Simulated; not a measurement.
Planning a run of the program on SbAsO3 (layers cut from the bulk crystal). The input:

```yaml
crystal:
  lattice:
    - [5.2690735932, -0.0454339763, 0.0]
    - [0.3485253176, 4.3476423212, 0.0]
    - [0.0, 0.0, 31.6]
  atoms:
    - { symbol: As, position: [0.7388045423, 0.0364389266, 0.4339077343] }
    - { symbol: O, position: [0.823777598, 0.6308658995, 0.4359323412] }
    - { symbol: O, position: [0.0553872955, 0.0962318388, 0.4524020308] }
    - { symbol: Sb, position: [0.1809304909, 0.530873571, 0.4577152474] }
    - { symbol: O, position: [0.5621000733, 0.0798897641, 0.4826491518] }
    - { symbol: O, position: [0.0621000733, 0.5798897641, 0.5173508482] }
    - { symbol: Sb, position: [0.6809304909, 0.030873571, 0.5422847526] }
    - { symbol: O, position: [0.5553872955, 0.5962318388, 0.5475979692] }
    - { symbol: O, position: [0.323777598, 0.1308658995, 0.5640676588] }
    - { symbol: As, position: [0.2388045423, 0.5364389266, 0.5660922657] }
  periodic: [true, true, false]
kpoints:
  mp_grid: { grid: [2, 4, 1] }
hamiltonian:
  xc: pbesol
  pseudopotentials: { kind: paw, paw: { folder: soft_1 }, xc_functional: pbe }
scf:
  occupations: { method: fixed }
  convergence: { dr2_threshold: 1.0e-10 }
gw:
  n_empty_bands: 581
  ecut_chi: 50.0
  qp_bands: [v3, c3]
  qp_kpoints: band_edges
  screening: { model: contour_deformation }
```

```sh
dft run input.yaml --threads 4 --pin off --max-ram 17510MiB --backend cpu --events-out ev --progress --plain --runs-dir out
```

**Question.** Estimate wall time and host memory on 4 threads of Arm Neoverse V2, shared host.

It took 6.4 min; on shared hardware allow 3.2 min to 13 min. Peak host memory was 9.9 GiB. The sizes that set the cost: 14147 plane waves a state, 6 irreducible k points, 629 bands summed, 577 plane waves in the screening and 15 SCF cycles.

The screening grows as filled bands × empty bands × pairs of k points, times the square of the screening basis for the matrix.

[Paths, hosts, dates, memory and timing lines, banners, echoed tables and standing remarks are left out of the program output.]

[Logs are printed without paths, hosts, clocks, repeated set-up lines and the standing remarks that a program may print on its own settings, such as how far it seeks lower states.]

[Runs of the session that timed out or met a known fault of the program may be left out.]

[Cells called generated may have been cut or substituted from an entry of the Crystallography Open Database or the Materials Project.]

[Hosts, paths, dates, database ids (printed as entryN), source tags and the programs' standing remarks are cut or masked in the printed files.]
